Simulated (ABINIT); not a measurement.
# SnS2 (Berndtite-2T): a self-consistent loop beyond G0W0, cycle by cycle, part 3 of 3

How far does self-consistency move the gap of SnS2 (Berndtite-2T)?

ABINIT 10.8.3; PBEsol and many-body steps on it, plane waves. Known limits of the many-body steps: not at the basis limit; no spin-orbit coupling; coarse k mesh.

So far. Step 11 (QSGW, cycle 3): Against the cycle before, the gap moves by −0.022 eV.

The database entry behind the starting cell differs from later determinations by our own check (c about 0.5 % short), so it need not match the best structure at ambient conditions.

### 14. QSGW, cycle 4

This step: QSGW on PBEsol, plane waves, norm-conserving pseudopotentials.

Contents of run.abi:

```
acell 3*1.0 Angstrom
rprim 
  3.639000000016 -0.000000000004 0.000000000000
  -1.819500000005 3.151466444388 0.000000000000
  0.000000000000 0.000000000000 5.868000000000
ntypat 2
znucl 50 16
natom 3
typat 1 2 2
xred 
  0.000000000000 0.000000000000 0.000000000000
  0.333333333333 0.666666666667 0.250000000000
  0.666666666667 0.333333333333 0.750000000000
pp_dirpath "pseudos"
pseudos "Sn.upf, S.upf"
ecut 38
ngkpt 3 3 2
nshiftk 1
shiftk 0 0 0
kptopt 1
chksymbreak 0
istwfk *1
occopt 1
irdwfk 1
optdriver 4
nband 143
gwcalctyp 28
ecutsigx 38
symsigma 0
nkptgw 6
kptgw 
  0.0000000000 0.0000000000 0.0000000000
  0.3333333333 0.0000000000 0.0000000000
  0.3333333333 0.3333333333 0.0000000000
  0.0000000000 0.0000000000 0.5000000000
  0.3333333333 0.0000000000 0.5000000000
  0.3333333333 0.3333333333 0.5000000000
bdgw 
  12 27
  12 27
  12 27
  12 27
  12 27
  12 27
ecuteps 6.1
irdscr 1
ppmodel 1
irdqps 1
rhoqpmix 0.3
indata_prefix "in"
outdata_prefix "out"
tmpdata_prefix "tmp"
```

Command:

```sh
$ OMP_NUM_THREADS=1 mpirun -n 4 abinit run.abi > log
```

Numbers of over 12 decimals in the logs are rounded to 6 here.

Output:

```text
.Version 10.8.3 of ABINIT. v10.8.2 released Aug 2026.

 Symmetries : space group P-3 m 1 (#164); Bravais hP (primitive hexag.)
[... echo of the input left out ...]
== DATASET  1 ==================================================================
-   mpi_nproc: 4, omp_nthreads: 1 (-1 if OMP is not activated)

--- !DatasetInfo
iteration_state: {dtset: 1, }
dimensions: {natom: 3, nkpt: 6, mband: 143, nsppol: 1, nspinor: 1, nspden: 1, mpw: 5155, }
cutoff_energies: {ecut:  38.0, pawecutdg:  -1.0, }
[...]
.  kptgw no:  4; Maximum DeltaE = (   0.028   0.000) for band index: 15
.  kptgw no:  5; Maximum DeltaE = (   0.033   0.002) for band index: 16
.  kptgw no:  6; Maximum DeltaE = (   0.018  -0.000) for band index: 15

== END DATASET(S) ==============================================================
================================================================================

 -outvars: echo values of variables after computation  --------
           etotal      0.0000000000E+00
            nband         143
             nkpt           6
          spgroup         164
 [... the other variables as echoed above ...]

 Calculation completed.
```

Run time: 1.9 min. Hardware: 4 MPI ranks of Arm Neoverse V1, shared host; peak memory 1.2 GiB; 7.7 min of CPU time.

Numbers from this step:

```yaml
quasiparticle_gap_on_the_mesh: 3.12 eV
gap_of_the_density_functional_on_the_mesh: 1.819 eV
k_of_the_valence_top: 0, 0, 0
k_of_the_conduction_bottom: 0.3333, 0, 0.5
least_direct_quasiparticle_gap_on_the_computed_points: 3.167 eV
```

Against the cycle before, the gap moves by −0.035 eV.

### 15. Screening, 3×3×2 mesh, 143 bands, screening to 166 eV

This step: RPA screening on PBEsol, plane waves, norm-conserving pseudopotentials.

Contents of run.abi:

```
acell 3*1.0 Angstrom
rprim 
  3.639000000016 -0.000000000004 0.000000000000
  -1.819500000005 3.151466444388 0.000000000000
  0.000000000000 0.000000000000 5.868000000000
ntypat 2
znucl 50 16
natom 3
typat 1 2 2
xred 
  0.000000000000 0.000000000000 0.000000000000
  0.333333333333 0.666666666667 0.250000000000
  0.666666666667 0.333333333333 0.750000000000
pp_dirpath "pseudos"
pseudos "Sn.upf, S.upf"
ecut 38
ngkpt 3 3 2
nshiftk 1
shiftk 0 0 0
kptopt 1
chksymbreak 0
istwfk *1
occopt 1
irdwfk 1
optdriver 3
nband 143
ecuteps 6.1
inclvkb 2
awtr 1
symchi 1
gwcalctyp 28
mbpt_sciss 1.335 eV
nqptdm 1
qptdm 
  0 0 0
indata_prefix "in"
outdata_prefix "out"
tmpdata_prefix "tmp"
```

Output:

```text
.Version 10.8.3 of ABINIT. v10.8.2 released Aug 2026.

 Symmetries : space group P-3 m 1 (#164); Bravais hP (primitive hexag.)
[... echo of the input left out ...]
== DATASET  1 ==================================================================
-   mpi_nproc: 4, omp_nthreads: 1 (-1 if OMP is not activated)

--- !DatasetInfo
iteration_state: {dtset: 1, }
dimensions: {natom: 3, nkpt: 6, mband: 143, nsppol: 1, nspinor: 1, nspden: 1, mpw: 5155, }
cutoff_energies: {ecut:  38.0, pawecutdg:  -1.0, }
[...]
[... chi0 elements left out ...]
 For q-point:  0.000010 0.000020 0.000030
  dielectric constant =   9.2430
  dielectric constant without local fields =  10.5389

  Average fulfillment of the sum rule on Im[epsilon] for q-point    1 :     70.90  [%]
[... wings left out ...]
== END DATASET(S) ==============================================================
================================================================================

 -outvars: echo values of variables after computation  --------
           etotal      0.0000000000E+00
            nband         143
             nkpt           6
          spgroup         164
 [... the other variables as echoed above ...]

 Calculation completed.
```

Wall time 12 s (4 MPI ranks); peak memory 0.89 GiB; 49 s of CPU time.

Numbers from this step:

- ε∞ with local fields, on this mesh, along the program's q direction: 9.243
- the same without local fields: 10.54
- plasma frequency: 26.39 eV
- plane waves in the screening matrix: 313

This screening uses the functional's bands under a rigid shift, the mean opening of the cycle before.

### 16. Screening, 3×3×2 mesh, 143 bands, screening to 166 eV

This step: RPA screening on PBEsol from quasiparticle energies and orbitals, plane waves, norm-conserving pseudopotentials.

run.abi, as its differences from that of step 15:

```diff
@@ -30,7 +30,11 @@
 symchi 1
+irdqps 1
 gwcalctyp 28
-mbpt_sciss 1.335 eV
-nqptdm 1
+nqptdm 5
 qptdm 
-  0 0 0
+  0.3333333333 0.0000000000 0.0000000000
+  0.3333333333 0.3333333333 0.0000000000
+  0.0000000000 0.0000000000 0.5000000000
+  0.3333333333 0.0000000000 0.5000000000
+  0.3333333333 0.3333333333 0.5000000000
 indata_prefix "in"
```

Contents of mrgscr.stdin:

```
2
merged
q0_SCR
out_SCR
1
```

Command:

```sh
$ OMP_NUM_THREADS=1 mpirun -n 4 abinit run.abi > log; mrgscr < mrgscr.stdin
```

Output:

```text
.Version 10.8.3 of ABINIT. v10.8.2 released Aug 2026.

 Symmetries : space group P-3 m 1 (#164); Bravais hP (primitive hexag.)
[... echo of the input left out ...]
== DATASET  1 ==================================================================
-   mpi_nproc: 4, omp_nthreads: 1 (-1 if OMP is not activated)

--- !DatasetInfo
iteration_state: {dtset: 1, }
dimensions: {natom: 3, nkpt: 6, mband: 143, nsppol: 1, nspinor: 1, nspden: 1, mpw: 5155, }
cutoff_energies: {ecut:  38.0, pawecutdg:  -1.0, }
[...]
q-point number  1        q = ( 0.333333, 0.000000, 0.000000) [r.l.u.]
--------------------------------------------------------------------------------
[... chi0 elements left out ...]
  Average fulfillment of the sum rule on Im[epsilon] for q-point    2 :     75.16  [%]

--------------------------------------------------------------------------------
  q-point number  2        q = ( 0.333333, 0.333333, 0.000000) [r.l.u.]
--------------------------------------------------------------------------------
[... chi0 elements left out ...]
  Average fulfillment of the sum rule on Im[epsilon] for q-point    3 :     72.25  [%]

 [... 3 further q-points ...]
```

Run time: 22 s. Hardware: 4 MPI ranks; peak memory 0.82 GiB; 86 s of CPU time.

Numbers from this step:

| Property | Result |
| --- | --- |
| plasma frequency | 26.39 eV |
| plane waves in the screening matrix | 313 |

This screening reads the quasiparticle levels of the cycle before.

### 17. QSGW, cycle 5

This step: QSGW on PBEsol, plane waves, norm-conserving pseudopotentials.

run.abi, as its differences from that of step 16:

```diff
@@ -24,12 +24,10 @@
 irdwfk 1
-optdriver 3
+optdriver 4
 nband 143
-ecuteps 6.1
-inclvkb 2
-awtr 1
-symchi 1
-irdqps 1
 gwcalctyp 28
-nqptdm 5
-qptdm 
+ecutsigx 38
+symsigma 0
+nkptgw 6
+kptgw 
+  0.0000000000 0.0000000000 0.0000000000
   0.3333333333 0.0000000000 0.0000000000
@@ -39,2 +37,14 @@
   0.3333333333 0.3333333333 0.5000000000
+bdgw 
+  12 27
+  12 27
+  12 27
+  12 27
+  12 27
+  12 27
+ecuteps 6.1
+irdscr 1
+ppmodel 1
+irdqps 1
+rhoqpmix 0.3
 indata_prefix "in"
```

Command:

```sh
$ OMP_NUM_THREADS=1 mpirun -n 4 abinit run.abi > log
```

Output:

```text
.Version 10.8.3 of ABINIT. v10.8.2 released Aug 2026.

 Symmetries : space group P-3 m 1 (#164); Bravais hP (primitive hexag.)
[... echo of the input left out ...]
== DATASET  1 ==================================================================
-   mpi_nproc: 4, omp_nthreads: 1 (-1 if OMP is not activated)

--- !DatasetInfo
iteration_state: {dtset: 1, }
dimensions: {natom: 3, nkpt: 6, mband: 143, nsppol: 1, nspinor: 1, nspden: 1, mpw: 5155, }
cutoff_energies: {ecut:  38.0, pawecutdg:  -1.0, }
[...]
.  kptgw no:  4; Maximum DeltaE = (  -0.001  -0.000) for band index:  2
.  kptgw no:  5; Maximum DeltaE = (   0.003  -0.016) for band index: 12
.  kptgw no:  6; Maximum DeltaE = (   0.016   0.000) for band index: 16

== END DATASET(S) ==============================================================
================================================================================

 -outvars: echo values of variables after computation  --------
           etotal      0.0000000000E+00
            nband         143
             nkpt           6
          spgroup         164
 [... the other variables as echoed above ...]

 Calculation completed.
```

Run time: 1.9 min. Hardware: 4 MPI ranks; peak memory 1.2 GiB.

Numbers from this step:

| Item | Value |
| --- | --- |
| quasiparticle gap on the mesh | 3.107 eV |
| gap of the density functional on the mesh | 1.819 eV |
| k of the valence top | 0, 0, 0 |
| k of the conduction bottom | 0.3333, 0, 0.5 |
| least direct quasiparticle gap on the computed points | 3.157 eV |

Against the cycle before, the gap moves by −0.013 eV.

### 18. Side by side

Times are wall times on 4 MPI ranks of Arm Neoverse V1, shared host, good to a factor of about two. A run's time includes the screening step that it read.

```
          run   mesh  bands  screening cutoff (eV)  DFT gap (eV)  gap on the mesh (eV)  direct (eV)  ε∞ used     time
         G0W0  3×3×2    143                    166         1.819                 2.811        2.878    11.88     52 s
QSGW, cycle 1  3×3×2    143                    166         1.819                 3.101        3.152    11.88  2.4 min
QSGW, cycle 2  3×3×2    143                    166         1.819                 3.177        3.227     9.28  2.5 min
QSGW, cycle 3  3×3×2    143                    166         1.819                 3.155        3.202     9.17  2.5 min
QSGW, cycle 4  3×3×2    143                    166         1.819                 3.120        3.167     9.20  2.5 min
QSGW, cycle 5  3×3×2    143                    166         1.819                 3.107        3.157     9.24  2.5 min
```

### 19. Outcome

```
G0W0          : 2.811 eV
QSGW, cycle 1 : 3.101 eV
QSGW, cycle 2 : 3.177 eV
QSGW, cycle 3 : 3.155 eV
QSGW, cycle 4 : 3.120 eV
QSGW, cycle 5 : 3.107 eV
known limits  : not at the basis limit; no spin-orbit coupling; coarse k mesh
```

Only the bands that the input lists are updated; the others, empty or deep, keep the functional's energies or take a rigid shift. QSGW ends at 3.11 eV, +0.30 eV from G0W0, after 5 cycles that took 12 min beside the first screening; the last moved the gap by 0.013 eV. Bands and cutoff are finite, so the gap is not at the basis limit. The miss can reach some tenths of an eV and take either sign; the mesh is an error of its own. A denser mesh or path gives a starting gap of 1.32 eV: the GW mesh misses a band edge, so its gaps are not the fundamental one. The 3×3×2 mesh is coarse for this cell, which bears on the long-range parts of exchange and screening. In the updated screening the q = 0 part is built from Kohn-Sham bands under a rigid shift, the other q from the quasiparticle levels. The many-body steps are scalar-relativistic: spin-orbit coupling is not in them.

[Paths, hosts, dates, memory and timing lines, banners, echoed tables and standing remarks are left out of the program output.]

[Logs are printed without paths, hosts, clocks, repeated set-up lines and the standing remarks that a program may print on its own settings, such as how far it seeks lower states.]

[Runs of the session that timed out or met a known fault of the program may be left out.]

[Hosts, paths, dates, database ids (printed as entryN), source tags and the programs' standing remarks are cut or masked in the printed files.]

[G0W0 gaps are taken among the corrected bands and points alone; a level outside them can change the order at an edge.]

[Where the unnamed code stands beside ABINIT at settings called matched, ABINIT's density can come from a denser mesh and the files from another edition; pairs whose starting gaps differed by over 0.03 eV were left out, so agreement reads better than it is.]
